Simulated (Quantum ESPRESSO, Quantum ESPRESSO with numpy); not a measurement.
**CaO (Lime): polar coupling, polarons and model mobilities**

Wanted: Fröhlich constants, polaron energies and a first estimate of mobilities in CaO (Lime).

Program: Quantum ESPRESSO 7.5. Level of theory: DFT PBE, scalar-relativistic, plane waves, PseudoDojo norm-conserving pseudopotentials, table sr-pbe-0.4.1-standard. Results are calculated unless marked as measured.

## 1. The starting structure

It takes space group Fm-3m (No. 225, cubic). Conventional cell: a = 4.813 Å, b = 4.813 Å, c = 4.813 Å, α = 90.00°, β = 90.00°, γ = 90.00°. Ca has 6 O at 2.41 Å nearest. O has 6 Ca at 2.41 Å nearest. Farther neighbours and most contacts between anions are not listed.

## 2. Ground state

The self-consistent density of the unstrained cell, on which its band runs build.

File scf.in:

```
&CONTROL
  calculation = 'scf'
  prefix      = 'x'
  outdir      = './tmp'
  pseudo_dir  = './pseudo'
  tprnfor     = .true.
  tstress     = .true.
/
&SYSTEM
  ibrav       = 0
  nat         = 2
  ntyp        = 2
  ecutwfc     = 84.0
  occupations = 'fixed'
  nbnd        = 10
/
&ELECTRONS
  conv_thr         = 1.0d-12
  mixing_beta      = 0.7
  electron_maxstep = 100
/
ATOMIC_SPECIES
 Ca     40.0780  Ca.upf
 O      15.9990  O.upf
CELL_PARAMETERS angstrom
     0.000000000    2.406500000    2.406500000
     2.406500000    0.000000000    2.406500000
     2.406500000    2.406500000    0.000000000
ATOMIC_POSITIONS crystal
 Ca     0.000000000   0.000000000   0.000000000
 O      0.500000000   0.500000000   0.500000000
K_POINTS automatic
 8 8 8 0 0 0
```

Launch:

```
$ OMP_NUM_THREADS=1 mpirun -n 4 pw.x -nk 4 -in scf.in > scf.out
```

The program printed:

```text
Program PWSCF v.7.5

     This program is part of the open-source Quantum ESPRESSO suite
     for quantum simulation of materials; please cite
         "P. Giannozzi et al., J. Phys.:Condens. Matter 21 395502 (2009);
         "P. Giannozzi et al., J. Phys.:Condens. Matter 29 465901 (2017);
         "P. Giannozzi et al., J. Chem. Phys. 152 154105 (2020);
     in publications or presentations arising from this work. More details at

     Message from routine setup:
[...]
Total force =     0.000000     Total SCF correction =     0.000000

     Computing stress (Cartesian axis) and pressure

          total   stress  (Ry/bohr**3)                   (kbar)     P=        8.88
   0.00006035  -0.00000000   0.00000000            8.88       -0.00        0.00
  -0.00000000   0.00006035   0.00000000           -0.00        8.88        0.00
   0.00000000   0.00000000   0.00006035            0.00        0.00        8.88

     Writing all to output data dir ./tmp/x.save/ :
     XML data file, charge density, pseudopotentials, collected wavefunctions

   JOB DONE.
[key lines of the parts left out:]
!    total energy              =    -110.77446014 Ry
convergence has been achieved in  13 iterations
```

The job ended after 6.5 s (4 MPI ranks of Arm Neoverse V1, shared host; peak memory 0.08 GiB; 26 s of CPU time).

Numbers from this step:

| Quantity | Value |
| --- | --- |
| free energy | -1507.1633 eV |
| energy per atom | -753.5817 eV |
| volume per atom | 13.94 Å³ |
| pressure | 0.8880 GPa |
| gap on the ground-state mesh | 3.662 eV |

At this level the gap is 3.66 eV on the k-mesh of the self-consistent run, which can miss the band edges.

## 3. Effective masses

Central differences along 13 directions give the curvature at each extremum. Two step lengths are used, which the caption names.

File bands.in:

```
&CONTROL
  verbosity = 'high'
  calculation = 'bands'
  prefix      = 'x'
  outdir      = './tmp'
  pseudo_dir  = './pseudo'
/
&SYSTEM
  nbnd = 16
  ibrav       = 0
  nat         = 2
  ntyp        = 2
  ecutwfc     = 84.0
  occupations = 'fixed'
/
&ELECTRONS
  diago_full_acc = .true.
  diago_thr_init = 1.0d-9
  conv_thr         = 1.0d-12
  mixing_beta      = 0.7
  electron_maxstep = 100
/
ATOMIC_SPECIES
 Ca     40.0780  Ca.upf
 O      15.9990  O.upf
CELL_PARAMETERS angstrom
     0.000000000    2.406500000    2.406500000
     2.406500000    0.000000000    2.406500000
     2.406500000    2.406500000    0.000000000
ATOMIC_POSITIONS crystal
 Ca     0.000000000   0.000000000   0.000000000
 O      0.500000000   0.500000000   0.500000000
K_POINTS crystal
 159
   0.000000000 -0.500000000 -0.500000000 1
   0.000000000 -0.484679745 -0.484679745 1
   0.015320255 -0.500000000 -0.484679745 1
   0.015320255 -0.484679745 -0.500000000 1
   0.010833056 -0.489166944 -0.478333888 1
  -0.010833056 -0.489166944 -0.500000000 1
   0.010833056 -0.478333888 -0.489166944 1
  -0.010833056 -0.500000000 -0.489166944 1
      [... 151 more points cut here ...]
```

Launch:

```
$ OMP_NUM_THREADS=1 mpirun -n 4 pw.x -nk 4 -in bands.in > bands.out
```

The program printed:

```text
[banner, memory and clock lines left out]
Program PWSCF v.7.5

     Atomic positions and unit cell read from directory:
     ./tmp/x.save/

     Message from routine setup:
     using ibrav=0 with symmetry is DISCOURAGED, use correct ibrav instead

     G-vector sticks info

     bravais-lattice index     =            0
     lattice parameter (alat)  =       6.4313  a.u.
     unit-cell volume          =     188.0980 (a.u.)^3
     number of atoms/cell      =            2
     number of atomic types    =            2
     number of electrons       =        16.00
[...]
k =-0.6854-0.0000 0.0000 (  2450 PWs)   bands (ev):

   -29.7990 -11.2776 -10.9111 -10.9111  -7.4783   6.4405   7.3714   7.3714
[...]
k =-0.7071 0.0217 0.0000 (  2450 PWs)   bands (ev):

[...]
k =-0.7071 0.0000 0.0217 (  2450 PWs)   bands (ev):

[...]
[... levels at further points cut ...]
          k =-0.6821-0.0250-0.0250 (  2452 PWs)   bands (ev):

   -29.7991 -11.2757 -10.9195 -10.9096  -7.4680   6.4403   7.3435   7.3608
    11.4498  15.7790  16.6305  17.1718  17.2248  19.0088  21.2171  25.4365

     XML data file, pseudopotentials, collected wavefunctions
```

It took 19 s on 4 MPI ranks; peak memory 0.08 GiB.

Numbers from this step:

```
gap                             : 3.662 eV
least direct gap at the extrema : 4.036 eV
```

Principal masses from central differences at 0.008 and 0.03 1/Å; none where several bands meet, where no mass tensor could be fitted or where the gap at the point is too small for a parabola; 0.04 and 0.08 1/Å away from Γ, extrapolated to zero step, since the plane-wave count jumps with k. Band extrema:

```tsv
band	point	k1	k2	k3	valleys in the zone	degeneracy	E - E_VBM (eV)	direct gap there (eV)	m1 (m_e)	m2 (m_e)	m3 (m_e)	DOS mass of one valley (m_e)	conductivity mass (m_e)	non-parabolicity (1/eV)
conduction	X	0	0.5	0.5	3	1	3.662	4.036	0.44	0.44	1.42	0.651	0.572	-
valence	Γ	0	0	0	1	3	0	4.715	-	-	-	-	-	-
valence	X	0	0.5	0.5	3	2	-0.3739	4.036	-	-	-	-	-	-
```

The refined gap is 3.662 eV, within a few meV of the value on the ground-state mesh. The valence top is threefold here, which spin–orbit coupling would split.

## 4. Deformation potentials

Levels of different cells share no zero. Differences between bands need none; single edges are taken against the potential at the nuclei and a deep semicore band.

This step: DFT PBE, scalar-relativistic, plane waves, PseudoDojo norm-conserving pseudopotentials, table sr-pbe-0.4.1-standard (Quantum ESPRESSO with numpy post-processing).

Numbers from this step:

```
bulk modulus                            : 109.7 GPa
conduction volume potential             : 4.8 eV, from the deepest semicore band
valence volume potential                : 4.593 eV, from the deepest semicore band
C11                                     : 210.6 GPa
C12                                     : 59 GPa
C44                                     : 76.2 GPa
shear deformation potential b           : -0.778 eV (Bir-Pikus, valence band at Γ)
shear deformation potential d           : -1.943 eV (Bir-Pikus, valence band at Γ)
Ξu of the X valleys                     : 3.158 eV, Herring-Vogt Xi_u of that conduction valley
effective acoustic potentials           : 5.25, 5.29 eV, electrons and holes, as the scattering model takes them: the volume part, with a shear part where a uniaxial potential or b and d were obtained; below cubic symmetry the r.m.s. over the strain directions that were run, each counted once
volume deformation potential of the gap : 0.207 eV, dE_gap/dlnV
pressure coefficient of the gap         : -1.9 meV/GPa
```

Central differences at +-0.01; hydro per unit volume strain; trig: xy = yz = xz; mean over a degenerate set; potential at the nuclei: smooth potential under a Gaussian of 0.2 Å, mean over atoms; neither reference gives absolute potentials. Deformation, by row:

```tsv
strain	band	point	kx (Å⁻¹)	ky (Å⁻¹)	kz (Å⁻¹)	dE/d(strain), from the electrostatic potential at the nuclei (eV)	the same from the deepest semicore band (eV)	lowest branch less the mean (eV)	highest branch less the mean (eV)
hydro	conduction	X	-1.305	0	0	3.38	4.8	-	-
hydro	valence	Γ	0	0	0	3.173	4.593	0	0
zz	conduction	X	-1.305	0	0	2.319	3.748	-	-
zz	conduction	X	0	0	-1.305	5.477	6.906	-	-
zz	valence	Γ	0	0	0	3.176	4.605	-1.556	0.778
trig	conduction	X	-1.305	0	0	-0.037	-0.033	-	-
trig	valence	Γ	0	0	0	0.011	0.015	-6.731	3.366
```

One per cent more volume, by uniform scaling, moves the gap of 3.66 eV by +2 meV.

## 5. Linear response at Γ

Polar scattering is set by the two dielectric constants and the longitudinal optical modes, which linear response at the zone centre gives.

This step: DFT PBE, scalar-relativistic, plane waves, PseudoDojo norm-conserving pseudopotentials, table sr-pbe-0.4.1-standard (Quantum ESPRESSO 7.5).

File ph.in:

```
phonons
&INPUTPH
  prefix = 'x'
  outdir = './tmp'
  fildyn = 'g.dyn'
  tr2_ph = 1.0d-16
  epsil  = .true.
/
0.000000000 0.000000000 0.000000000
```

scf.in is that of step 2.

Launch:

```
$ OMP_NUM_THREADS=1 mpirun -n 4 ph.x -nk 4 -in ph.in > ph.out
```

The program printed:

```text
[banner, memory and clock lines left out]
Program PHONON v.7.5

     ./tmp/x.save/

     IMPORTANT: XC functional enforced from input :
     Exchange-correlation= PBE
                           (   1   4   3   4   0   0   0)
     Any further DFT definition will be discarded
     Please, verify this is what you really want

     G-vector sticks info

     Reading collected, re-writing distributed wavefunctions in ./tmp/

     Number and degeneracy of irreps per q-point
       N         xq(1)         xq(2)         xq(3)   N irreps
[...]
freq (    1) =       0.238220 [THz] =       7.946178 [cm-1]
     freq (    2) =       0.238220 [THz] =       7.946178 [cm-1]
     freq (    3) =       0.238220 [THz] =       7.946178 [cm-1]
     freq (    4) =       7.844837 [THz] =     261.675601 [cm-1]
     freq (    5) =       7.844837 [THz] =     261.675601 [cm-1]
     freq (    6) =       7.844837 [THz] =     261.675601 [cm-1]
 **************************************************************************

     Mode symmetry, O_h (m-3m)  point group:

     freq (   1-   3) =          7.9  [cm-1]   --> T_1u G_15  G_4- I
     freq (   4-   6) =        261.7  [cm-1]   --> T_1u G_15  G_4- I
```

Run time: 82 s. Hardware: 4 MPI ranks; peak memory 0.4 GiB.

This step gave:

* Γ frequencies: 7.95, 7.95, 7.95, 261.7, 261.7, 261.7 cm⁻¹ (negative: imaginary), no sum rule, no LO-TO term
* Γ symmetry: T_1u G_15 G_4- I, T_1u G_15 G_4- I, T_1u G_15 G_4- I, T_1u G_15 G_4- I, T_1u G_15 G_4- I, T_1u G_15 G_4- I

ε∞:

```
3.78 0.00 0.00
0.00 3.78 0.00
0.00 0.00 3.78
```

Born charge (rows field, columns displacement), before the sum rule (e), principal values of the symmetric part by kind of site:

```tsv
atom	atoms with these values	low	middle	high	mean
Ca1	1	2.36	2.36	2.36	2.36
O2	1	-2.36	-2.36	-2.36	-2.36
```

In full for Ca1:

```
2.36 0.00 0.00
0.00 2.36 0.00
0.00 0.00 2.36
```

Normalised displacements of the dynamical-matrix file; no sum rule. Modes at Γ, with each element's share of the kinetic energy:

```tsv
mode	frequency (cm⁻¹)	symmetry	Ca %	O %
1	7.9	T_1u G_15 G_4- I	72	28
2	7.9	T_1u G_15 G_4- I	72	28
3	7.9	T_1u G_15 G_4- I	72	28
4	261.7	T_1u G_15 G_4- I	28	72
5	261.7	T_1u G_15 G_4- I	28	72
6	261.7	T_1u G_15 G_4- I	28	72
```

Displacements in mode 6 (261.7 cm⁻¹), the largest set to 1:
```
Ca1  0.00 -0.03 -0.40
O2   0.01  0.09  1.00
```

The ε∞ is isotropic, 3.78. Mean Born charge (rows field, columns displacement), before the sum rule: Ca1 2.36, O2 -2.36 e.

## 6. Modes, infrared intensities and the static constant

The dynamical matrix is diagonalised with the sum rule, and the modes' dipoles give the ionic part of the static constant.

File dynmat.in:

```
&INPUT
  fildyn = 'g.dyn'
  asr    = 'simple'
  fileig = 'dynmat.eig'
  lperm  = .true.
/
```

Launch:

```
$ dynmat.x -in dynmat.in > dynmat.out
```

The program printed:

```text
[banner, memory and clock lines left out]
Program DYNMAT v.7.5

     Reading Dynamical Matrix from file g.dyn
     ...Force constants read
     ...epsilon and Z* read
     A direction for q was not specified:TO-LO splitting will be absent

     Polarizability (A^3 units)
     multiply by 0.519455 for Clausius-Mossotti correction
         6.155798    0.000000    0.000000
         0.000000    6.155798   -0.000000
         0.000000   -0.000000    6.155798

     IR activities are in (D/A)^2/amu units

# mode   [cm-1]    [THz]      IR
    1     -0.00   -0.0000    0.0000
    2     -0.00   -0.0000    0.0000
    3     -0.00   -0.0000    0.0000
    4    261.39    7.8364   11.2053
    5    261.39    7.8364   11.2053
    6    261.39    7.8364   11.2053

Electronic dielectric permittivity tensor (relative, adimensional)
[...]
... with zone-center polar mode contributions
[...]
0.000000   16.323924    0.000000
         0.000000    0.000000   16.323924
```

Run time: 0.46 s. Hardware: 1 thread; peak memory 0.4 GiB.

This step gave:

| Item | Value |
| --- | --- |
| frequencies | 0, 0, 0, 261.4, 261.4, 261.4 cm⁻¹ |

Unit eigenvectors of the mass-weighted matrix after the sum rule; no LO-TO term. Modes at Γ, with each element's share of the kinetic energy:

```tsv
mode	frequency (cm⁻¹)	symmetry	Ca %	O %
1	0.0	T_1u G_15 G_4- I	71	29
2	0.0	T_1u G_15 G_4- I	71	29
3	0.0	T_1u G_15 G_4- I	71	29
4	261.4	T_1u G_15 G_4- I	29	71
5	261.4	T_1u G_15 G_4- I	29	71
6	261.4	T_1u G_15 G_4- I	29	71
```

Each mode apart, no LO-TO term. Lines of the infrared spectrum (strongest = 100):

```tsv
position (cm⁻¹)	lines merged	label	IR intensity, relative
261	3	T_1u G_15 G_4- I	100
```

ε₀ (ions relaxed, fixed cell):

```
16.32  0.00  0.00
 0.00 16.32  0.00
 0.00  0.00 16.32
```

The highest mode in this list at Γ, 261.4 cm⁻¹, is mostly motion of O (71 % of the kinetic energy). The strongest infrared line lies at 261 cm⁻¹ (T_1u G_15 G_4- I).

## 7. Zone-centre modes with the field of longitudinal waves

File dynmat.in:

```
&INPUT
  fildyn = 'g.dyn'
  asr    = 'simple'
  fileig = 'dynmat.eig'
  q(1)   = 1.0
  q(2)   = 0.0
  q(3)   = 0.0
/
```

Launch:

```
$ dynmat.x -in dynmat.in > dynmat.out
```

The program printed:

```text
[banner, memory and clock lines left out]
Program DYNMAT v.7.5

     Reading Dynamical Matrix from file g.dyn
     ...Force constants read
     ...epsilon and Z* read

     Polarizability (A^3 units)
     multiply by 0.519455 for Clausius-Mossotti correction
         6.155798    0.000000    0.000000
         0.000000    6.155798   -0.000000
         0.000000   -0.000000    6.155798

     IR activities are in (D/A)^2/amu units

# mode   [cm-1]    [THz]      IR
    1     -0.00   -0.0000    0.0000
    2     -0.00   -0.0000    0.0000
    3      0.00    0.0000    0.0000
    4    261.39    7.8364   11.2053
    5    261.39    7.8364   11.2053
    6    543.54   16.2950   11.2053
```

Wall time 0.46 s (1 thread); peak memory 0.4 GiB.

This step gave:

| Property | Result |
| --- | --- |
| frequencies | 0, 0, 0, 261.4, 261.4, 543.5 cm⁻¹ |

## 8. Models fed with these numbers

The masses and dielectric data now enter closed formulas: Feynman's polaron for polar coupling, and, with the potentials and the stiffness, relaxation times for acoustic, polar and impurity scattering.

This step: DFT PBE, scalar-relativistic, plane waves, PseudoDojo norm-conserving pseudopotentials, table sr-pbe-0.4.1-standard (Quantum ESPRESSO with numpy post-processing).

This step gave:

```
electron hydrogenic level : 29.2 meV, effective-mass donor or acceptor, conductivity mass and static constant
electron bohr radius      : 15.1 Å
hole hydrogenic level     : 72.3 meV, effective-mass donor or acceptor, conductivity mass and static constant
hole bohr radius          : 6.1 Å
Wannier exciton binding   : 389, 20.8 meV, with eps_inf and with eps_static
```

Parabolic valleys; elastic rates added, polar scattering with in-scattering (Rode's ladder). Electrons at 300 K, model:

```tsv
n = N_ionised (cm^-3)	mobility (cm²/Vs)	|S| (uV/K)	conductivity (S/cm)	power factor (uW/cm K²)
1.00e15	76	1077	0.0122	0.0141
1.00e16	75.7	878	0.121	0.0936
1.00e17	74	681	1.18	0.55
1.00e18	66.6	487	10.7	2.53
1.00e19	51.7	294	82.8	7.15
1.00e20	34.6	118	554	7.77
```

Isotropic Froehlich model, one effective LO mode; binding, v, w, mass and radius near 0 K, while the mobility takes v and w at 300 K. Polarons, by row:

```tsv
carrier	Froehlich alpha	alpha hw (meV)	Feynman binding energy (meV)	v	w	model mass v²/w² (band masses)	radius (Å)	Hellwarth mobility at 300 K (cm²/Vs)
electron	2.33	157	163	3.25	2.62	1.55	15.1	22
hole	3.67	247	263	3.54	2.38	2.22	7.35	3.88
```

300 K, model. Mobility, electron, mobility against carriers:

```tsv
carriers (cm^-3)	mobility, electron, mobility (cm²/Vs)
1.0e15	76
1.0e16	75.7
1.0e17	74
1.0e18	66.6
1.0e19	51.7
1.0e20	34.6
```

Models at n = N_ionised = 1e16 cm^-3; no intervalley or optical deformation scattering. Table of electron mobility by temperature; values in cm²/Vs:

```tsv
temperature (K)	Hellwarth polaron	acoustic	polar optical	impurity	total
100	1690	8080	18700	19500	3440
150	178	4400	1380	31800	937
200	60.8	2860	352	45200	300
300	22	1560	80.7	75200	75.7
400	13.6	1010	36.8	1.1e5	35.3
500	10.3	723	22.9	1.4e5	22.1
700	7.59	436	13.5	2.2e5	13.1
```

Models at n = N_ionised = 1e16 cm^-3; no intervalley or optical deformation scattering. The hole mobility, Hellwarth polaron by temperature:

```tsv
temperature (K)	hole mobility, Hellwarth polaron (cm²/Vs)
100	301
150	31.6
200	10.8
300	3.88
400	2.42
500	1.87
700	1.42
```

Formulas: α = (e²/4πε₀ħ)(1/ε∞ − 1/ε₀)√(m/2ħω) with the density-of-states mass of one valley; Feynman's variational v and w at temperature (Ōsaka), with Hellwarth's mobility on the conductivity mass; acoustic rate ∝ D² kT g(E)/C; Brooks–Herring impurities; elastic rates added at each energy, and the polar term solved with its in-scattering on Rode's ladder of energies E ± ħω; hydrogenic level 13.6 eV · m/ε₀² on the conductivity mass.

The models took:

| Property | Result |
| --- | --- |
| masses from | DFT PBE, scalar-relativistic, plane waves, PseudoDojo norm-conserving pseudopotentials, table sr-pbe-0.4.1-standard  |
| coupling from | DFT PBE, scalar-relativistic, plane waves, PseudoDojo norm-conserving pseudopotentials, table sr-pbe-0.4.1-standard  |
| ε∞ | 3.775  |
| ε static | 16.32  |
| LO energy | 67.39 meV, effective (Hellwarth-Biaggio B) |
| longitudinal modulus | 210.9 GPa |
| potential reference | deepest semicore band  |
| electron DOS mass | 0.651 m_e, one valley and band |
| electron conductivity mass | 0.572 m_e |
| electron valleys or bands | 3  |
| electron deformation potential | 5.25 eV (0.5 at least) |
| hole DOS mass | 1.61 m_e, one valley and band |
| hole conductivity mass | 1.42 m_e |
| hole valleys or bands | 3  |

## 9. Outcome

| Property | Result |
| --- | --- |
| electron polaron | α = 2.33, binding 163 meV, Hellwarth mobility (polar modes) 22 cm²/Vs at 300 K |
| hole polaron | α = 3.67, binding 263 meV, Hellwarth mobility (polar modes) 3.88 cm²/Vs at 300 K |
| electron mobility, model, 300 K, 1e17 cm⁻³ | 74 cm²/Vs |
| electron hydrogenic level | 29.2 meV, effective-mass donor or acceptor, conductivity mass and static constant |
| electron bohr radius | 15.1 Å |
| hole hydrogenic level | 72.3 meV, effective-mass donor or acceptor, conductivity mass and static constant |
| hole bohr radius | 6.1 Å |
| Wannier exciton binding | 389, 20.8 meV, with eps_inf and with eps_static |

What this shows: Both carriers couple with intermediate strength, and form large polarons of raised mass. No relaxation-time mobility is given for the hole: its polar coupling is too strong for a scattering picture. The continuum model cannot tell whether a carrier traps itself on a few atoms, as holes do in many halides and oxides. Two models stand side by side: the polaron model dresses the carrier and counts polar modes alone, while the relaxation-time model keeps the bare mass and adds acoustic and impurity scattering, so their mobilities need not agree. Hellwarth's formula also reads low where kT is well under the phonon energy, by about 3kT/2ħω. For electrons at 300 K and 1e16 cm⁻³ the polar optical scattering limits the model's mobility. These are closed-form models on parabolic, isotropic bands, good for trends. They leave out intervalley, optical deformation and piezoelectric scattering, so where polar coupling is weak the mobilities can be several times too high, for holes up to ten times. Semilocal functionals usually give gaps that are too small, and light masses that are too light along with them. Without spin–orbit coupling the valence top is threefold; the coupling would split off one band and change the heavy-hole masses.

[Launcher and loader lines and one remark on files are left out of these logs.]

[Logs are printed without paths, hosts, clocks, repeated set-up lines and the standing remarks that a program may print on its own settings, such as how far it seeks lower states.]

[Hosts, paths, dates, database ids (printed as entryN), source tags and the programs' standing remarks are cut or masked in the printed files.]
